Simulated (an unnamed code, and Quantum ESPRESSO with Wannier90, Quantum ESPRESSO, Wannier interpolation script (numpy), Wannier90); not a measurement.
# Do two codes agree on the Hall response of ZrC?

The same cell of ZrC goes through two programs. Which numbers are robust?

Calculated with the unnamed code, and Quantum ESPRESSO with Wannier90; PBE, plane waves, spinors with spin–orbit coupling; Wannier interpolation.

This is a report of a sequence of runs, with most program output left out.

The database entry behind the starting cell differs from later determinations by our own check (an axis about 0.7 % long against later determinations), so it need not match the best structure at ambient conditions.

**1. The structure**

It takes space group Fm-3m (No. 225, cubic). The conventional cell has a = 4.730 Å, b = 4.730 Å, c = 4.730 Å, α = 90.00°, β = 90.00°, γ = 90.00°. Zr has 6 C at 2.37 Å nearest. Nearest to C lie 6 Zr at 2.37 Å. Farther neighbours are not listed.

The cell is taken from the Crystallography Open Database. 

**2. SCF on spinors, the unnamed code**

A spin Hall current needs spin–orbit coupling here, so the states are spinors from the start. The run fixes the density and the energy scale for the windows of the Wannier step. A path through the zone is solved too, as a test for the model.

The input, input.yaml:

```yaml
crystal:
  lattice:
    - [0.0, 2.365, 2.365]
    - [2.365, 0.0, 2.365]
    - [2.365, 2.365, 0.0]
  atoms:
    - { symbol: Zr, position: [0.5, 0.5, 0.5] }
    - { symbol: C, position: [0.0, 0.0, 0.0] }
kpoints:
  mp_grid: { grid: [8, 8, 8] }
  band_path:
    path:
      - [0.0, 0.0, 0.0]
      - [0.5, 0.0, 0.5]
      - [0.625, 0.25, 0.625]
      - [0.375, 0.375, 0.75]
      - [0.0, 0.0, 0.0]
      - [0.5, 0.5, 0.5]
    npoints: 15
scf:
  occupations: { method: fermi_dirac, width: 0.05 }
  n_extra_bands: 20
  max_iter: 120
hamiltonian:
  xc: pbe
magnetization:
  noncollinear: true
  spin_orbit: true
output:
  write_bands: true
  eigenvalues: true
checkpoint:
  write: ck
```

On the command line:

```sh
$ dft run input.yaml --threads 2 --pin off --max-ram 6144MiB --backend cpu --events-out ev --progress --plain --runs-dir out
```

Run time: 5.3 s. Hardware: 2 threads of Arm Neoverse V2, shared host; peak memory 0.39 GiB.

This step gave:

* Fermi energy: 14.51 eV

The run, held to time reversal, converged; its Fermi energy lies at 14.51 eV on this program's zero.

**3. The Wannier set**

Hall sums need up to millions of k-points, far too many to solve directly. Wannier functions carry the Hamiltonian from a coarse mesh to any point. States in the frozen window are kept exactly on the mesh, and the wide outer window gives the s and p orbitals states to project on.

Trial orbitals: Zr 5s, Zr 5p, Zr 4d, C 2s and C 2p (26 spinor functions). The windows are counted from the Fermi energy of the run before: outer to 44.5 eV above it, frozen to 3.0 eV.

input.yaml, the sections that differ from step 2:

```yaml
kpoints:
  mp_grid: { grid: [8, 8, 8] }
checkpoint:
  read: ck
output:
  wannier:
    kmesh: [5, 5, 5]
    projections:
      - { species: Zr, l: s, shell: 5 }
      - { species: Zr, l: p, shell: 5 }
      - { species: Zr, l: d, shell: 4 }
      - { species: C, l: s, shell: 2 }
      - { species: C, l: p, shell: 2 }
    seedname: w
    disentanglement: { window: [3.16, 58.99], frozen_window: [3.16, 17.51] }
# crystal, scf, hamiltonian, magnetization: as in step 2
```

Wall time 14 s (2 threads); peak memory 0.69 GiB.

The run wrote the overlaps, projections and energies for the next step.

**4. Berry-phase sums**

The spin Berry curvature peaks sharply where spin–orbit coupling splits states near the Fermi energy, so the sum is repeated on finer meshes, and a temperature smooths the occupation step.

A script picks the subspace from the projections, lowers the spread by a short descent, and takes spin and orbital operators from the orthonormalised projections. Pairs of states closer than 0.02 eV are damped in the spin and orbital sums (the key broadening serves the optics alone). Meshes are rounded to multiples of the Wannier mesh, and the results are averaged over the point group, which imposes its zeros and equalities. The tops of the windows are set anew from the energies on the Wannier mesh. 

The input, berry.in:

```
seed = w
model = projections
fermi_energy = 14.50766
temperature = 300
threads = 2
electrons = 8
meshes = 30 30 30  60 60 60  90 90 90
reduce_mesh = true
outer_window = 3.16 56.73
frozen_window = 3.16 17.51
subspace_iterations = 15
spread_steps = 150
start = atomic
broadening = 0.1
bands_file = bands.tsv
path = 0 0 0  0.5 0 0.5  0.625 0.25 0.625  0.375 0.375 0.75  0 0 0  0.5 0.5 0.5
check_window = 1.5
```

On the command line:

```sh
$ python berry.py berry.in
```

Elapsed: 43 s, on 2 threads; peak memory 0.42 GiB.

Counting electrons on the dense mesh moves the Fermi energy by +65 meV from the typed one; the mesh and smearing of the self-consistent run and the miss of the model all enter. All sums of the script use the moved value.

The model follows the run's bands within 1.5 eV of the Fermi energy to 18 meV r.m.s. and 91 meV at worst, inside the 50 and 400 meV that were set as limits.

On the meshes from coarse to fine the spin Hall component z:xy at 300 K reads -368, -368 and -369 (hbar/e) S/cm. The last step changes it by under 1 %, so at the Fermi energy the sum has settled for this model.

T = 300 K, mesh [90, 90, 90]. The spin Hall conductivity, z:xy = x:yz = y:zx by shift of the Fermi energy, zero at the neutral filling:

shift of the Fermi energy (eV), spin Hall conductivity, z:xy = x:yz = y:zx ((hbar/e) S/cm) and a bar from the least value:
```
    -1.50         20 ##############################
    -1.35         18 ##############################
    -1.20         13 ##############################
    -1.05          3 #############################
    -0.95         -5 #############################
    -0.80        -23 ############################
    -0.65        -58 ##########################
    -0.50       -156 ####################
    -0.35       -515 
    -0.20       -447 ####
    -0.05       -412 ######
     0.00       -369 ########
     0.05       -296 ############
     0.20       -110 #######################
     0.35        -66 #########################
     0.50        -44 ##########################
     0.65        -29 ###########################
     0.80        -32 ###########################
     0.95        -36 ###########################
     1.05        -23 ############################
     1.20         19 ##############################
     1.35          2 #############################
     1.50        -22 ############################
```

**5. Self-consistent run, Quantum ESPRESSO**

The second program starts from the same cell.

The input, scf.in:

```
&control
  calculation = 'scf', prefix = 'w', outdir = './tmp', pseudo_dir = './pseudo'
/
&system
  ibrav = 0, nat = 2, ntyp = 2
  ecutwfc = 84
  occupations = 'smearing', smearing = 'fd', degauss = 0.003675
  nbnd = 37
  noncolin = .true., lspinorb = .true.
/
&electrons
  conv_thr = 1e-09, mixing_beta = 0.4, mixing_mode = 'local-TF', electron_maxstep = 100
/
CELL_PARAMETERS angstrom
 0.00000000 2.36500000 2.36500000
 2.36500000 0.00000000 2.36500000
 2.36500000 2.36500000 0.00000000
ATOMIC_SPECIES
 Zr 1.0 Zr.upf
 C 1.0 C.upf
ATOMIC_POSITIONS crystal
 Zr 0.50000000 0.50000000 0.50000000
 C 0.00000000 0.00000000 0.00000000
K_POINTS automatic
 8 8 8 0 0 0
```

On the command line:

```sh
$ OMP_NUM_THREADS=1 mpirun -n 2 pw.x -nk 2 -in scf.in > scf.out
```

Numbers from this step:

- Fermi energy: 14.62 eV

The run, held to time reversal, converged; its Fermi energy lies at 14.62 eV on this program's zero.

**6. Non-self-consistent run**

This interface needs every point of a uniform mesh, without symmetry, and many empty states for the outer window.

The input, nscf.in:

```
&control
  calculation = 'nscf', prefix = 'w', outdir = './tmp', pseudo_dir = './pseudo', verbosity = 'low'
/
&system
  ibrav = 0, nat = 2, ntyp = 2
  ecutwfc = 84
  occupations = 'smearing', smearing = 'fd', degauss = 0.003675
  nbnd = 62
  noncolin = .true., lspinorb = .true.
  nosym = .true., noinv = .true.
/
&electrons
  conv_thr = 1e-09, mixing_beta = 0.4, mixing_mode = 'local-TF', electron_maxstep = 100, diago_full_acc = .true.
/
CELL_PARAMETERS angstrom
 0.00000000 2.36500000 2.36500000
 2.36500000 0.00000000 2.36500000
 2.36500000 2.36500000 0.00000000
ATOMIC_SPECIES
 Zr 1.0 Zr.upf
 C 1.0 C.upf
ATOMIC_POSITIONS crystal
 Zr 0.50000000 0.50000000 0.50000000
 C 0.00000000 0.00000000 0.00000000
K_POINTS crystal
125
 0.0000000000 0.0000000000 0.0000000000 0.00800000
 0.0000000000 0.0000000000 0.2000000000 0.00800000
 0.0000000000 0.0000000000 0.4000000000 0.00800000
 ... (the rest of the uniform mesh)
```

On the command line:

```sh
$ OMP_NUM_THREADS=1 mpirun -n 2 pw.x -nk 2 -in nscf.in > nscf.out
```

**7. The interface to Wannier90**

Overlaps between neighbouring points give spreads and the position operator; the spin matrices serve the spin current.

The input, pw2wan.in:

```
&inputpp
  outdir = './tmp', prefix = 'w', seedname = 'w'
  write_mmn = .true., write_amn = .true., write_spn = .true., spn_formatted = .true.
/
```

On the command line:

```sh
$ OMP_NUM_THREADS=1 mpirun -n 2 pw2wannier90.x -in pw2wan.in > pw2wannier90.out
```

**8. Wannier90**

The subspace is chosen for smoothness across the zone with the frozen states kept; with no localisation steps the functions are the projections of the trial orbitals on that subspace.

The input, w.win:

```
num_wann = 26
num_bands = 54
exclude_bands = 1-8
dis_win_max = 52.64
dis_froz_max = 17.62
dis_num_iter = 40
dis_conv_tol = 1e-7
dis_mix_ratio = 0.8
num_iter = 0
conv_tol = 1e-6
conv_window = 4
num_print_cycles = 50
guiding_centres = true
spinors = true
spn_formatted = true
write_u_matrices = true
begin projections
f=0.500000,0.500000,0.500000:s;p;d
f=0.000000,0.000000,0.000000:s;p
end projections
begin unit_cell_cart
ang
 0.00000000 2.36500000 2.36500000
 2.36500000 0.00000000 2.36500000
 2.36500000 2.36500000 0.00000000
end unit_cell_cart
begin atoms_frac
Zr 0.50000000 0.50000000 0.50000000
C 0.00000000 0.00000000 0.00000000
end atoms_frac
mp_grid = 5 5 5
begin kpoints
 0.0000000000 0.0000000000 0.0000000000
 0.0000000000 0.0000000000 0.2000000000
 0.0000000000 0.0000000000 0.4000000000
 ... (the rest of the uniform mesh)
end kpoints
```

On the command line:

```sh
$ OMP_NUM_THREADS=1 mpirun -n 2 wannier90.x w > wannier90.out
```

Wannier90's subspace iteration was stopped at its cap, which is common practice; the check of the interpolation is the first test of the model.

Read from the output:

```
gauge-invariant spread : 22.08 Å²
diagonal spread        : 1.23e-4 Å²
off-diagonal spread    : 16.57 Å²
total spread           : 38.65 Å²
```

Interpolated by postw90 (geninterp) along a path through the zone, the model misses the run's bands near the Fermi energy by 16 meV r.m.s. (76 meV at most).

**9. Sums over the zone**

The same sums are made on Wannier90's model.

A script takes Wannier90's subspace and gauge as they are, with no iterations of its own, and reads the exact spin matrices. Pairs of states closer than 0.02 eV are damped in the spin and orbital sums (the key broadening serves the optics alone). Meshes are rounded to multiples of the Wannier mesh, and the results are averaged over the point group, which imposes its zeros and equalities. 

The input, berry.in:

```
seed = w
model = wannier90
reduce_mesh = true
fermi_energy = 14.62459
temperature = 300
threads = 2
electrons = 8
meshes = 30 30 30  60 60 60  90 90 90
outer_window = 3.22 52.64
frozen_window = 3.22 17.62
broadening = 0.05
```

On the command line:

```sh
$ python berry.py berry.in
```

The job ended after 40 s (2 threads; peak memory 0.34 GiB).

Counting electrons on the dense mesh moves the Fermi energy by +67 meV from the typed one; the mesh and smearing of the self-consistent run and the miss of the model all enter. All sums of the script use the moved value.

The model follows the run's bands within 1.5 eV of the Fermi energy to 16 meV r.m.s. and 76 meV at worst, inside the 50 and 400 meV that were set as limits.

On the meshes from coarse to fine the spin Hall component z:xy at 300 K reads -365, -365 and -366 (hbar/e) S/cm. The last step changes it by under 1 %, so at the Fermi energy the sum has settled for this model.

**10. Side by side**

Potentials: PAW in the unnamed code, norm-conserving in Quantum ESPRESSO. Cutoffs 420 and 1142.9 eV, self-consistent meshes 8×8×8 and 8×8×8, smearing 0.05 and 0.05 eV.

```tsv
quantity	unnamed code	Quantum ESPRESSO
spin Hall conductivity ((hbar/e) S/cm)	-369	-366
miss along the path near the Fermi energy, r.m.s. (eV)	0.01757	0.0164
```

The runs together, line z:xy. Table of spin Hall conductivity, z:xy by shift of the Fermi energy, zero at the neutral filling; values in (hbar/e) S/cm:

```tsv
shift of the Fermi energy (eV)	unnamed code	Quantum ESPRESSO
-1.50	20	19
-1.40	19.5	18.4
-1.30	15.4	15.5
-1.20	12.8	14
-1.10	5.7	7
-1.00	0.8	1
-0.90	-10	-10.8
-0.80	-22.6	-23.1
-0.65	-57.8	-55.8
-0.55	-106	-105
-0.45	-257	-252
-0.35	-515	-513
-0.25	-469	-469
-0.15	-435	-436
-0.05	-412	-411
0.00	-369	-366
0.05	-296	-293
0.15	-145	-144
0.25	-89.1	-88.5
0.35	-65.8	-65.8
0.45	-50.1	-50.7
0.55	-37.5	-38.3
0.65	-29.4	-31
0.80	-32.1	-33
0.90	-37	-38.2
1.00	-33.1	-33.9
1.10	-3	-5.1
1.20	18.7	17.4
1.30	9.5	2
1.40	-7.5	-10.1
1.50	-22.2	-24.1
```

**11. Size in conductance quanta**

The volume an atom is 13.23 Å³, and its cube root, d = 2.36 Å, serves as a length scale. One conductance quantum over that length gives (e²/h)/d = 3.874×10⁻⁵ S / 2.36×10⁻⁸ cm = 1642 S/cm. The computed -366 (ħ/e) × S/cm is -0.22 of that. For a sample with a resistivity of 50 μΩ cm (σ = 2×10⁴ S/cm, a value assumed for the example) the spin Hall angle, θ = (2e/ħ) σ_s/σ, would be 2 × -366/20000 = -3.7 %; authors who leave out the factor 2 quote half of that.

**12. Results**

```yaml
spin_hall_conductivity_dft: -369 (hbar/e) S/cm
spin_hall_conductivity_quantum_espresso: -366 (hbar/e) S/cm
```

What this shows: The spin Hall conductivities, -369 and -366, differ by 0.81 % of the larger. Over the scan the two curves (z:xy) lie furthest apart at a shift of 1.30 eV (9.5 against 2), which is 1.5 % of the larger curve's peak. Both models are summed by one script on like meshes, so this tests the states and the Wannier functions, not the sum. The spin operators differ too: projected for the unnamed code, exact for Quantum ESPRESSO. postw90, at 0 K, on coarse meshes and at the typed Fermi energy (-67 meV from the one used above), gives a spin Hall component z:xy of -409 on 20×20×20; sums at 0 K on such meshes scatter, so these are rough checks. Only the intrinsic part is computed; wherever there are carriers, scattering adds side-jump and skew parts of either sign.

[Logs and program files are shortened in this print: banners, set-up blocks, solver, clock and traceback lines can be left out without a mark of their own.]

[Logs are printed without paths, hosts, clocks, repeated set-up lines and the standing remarks that a program may print on its own settings, such as how far it seeks lower states.]

[Hosts, paths, dates, database ids (printed as entryN), source tags and the programs' standing remarks are cut or masked in the printed files.]

[Where a cell is said to come from a database of computed structures, the database is the Materials Project.]

[Lattice constants of own cells that a recipe calls measured were typed without a cited source.]

[This study's Quantum ESPRESSO runs used version 7.5.]
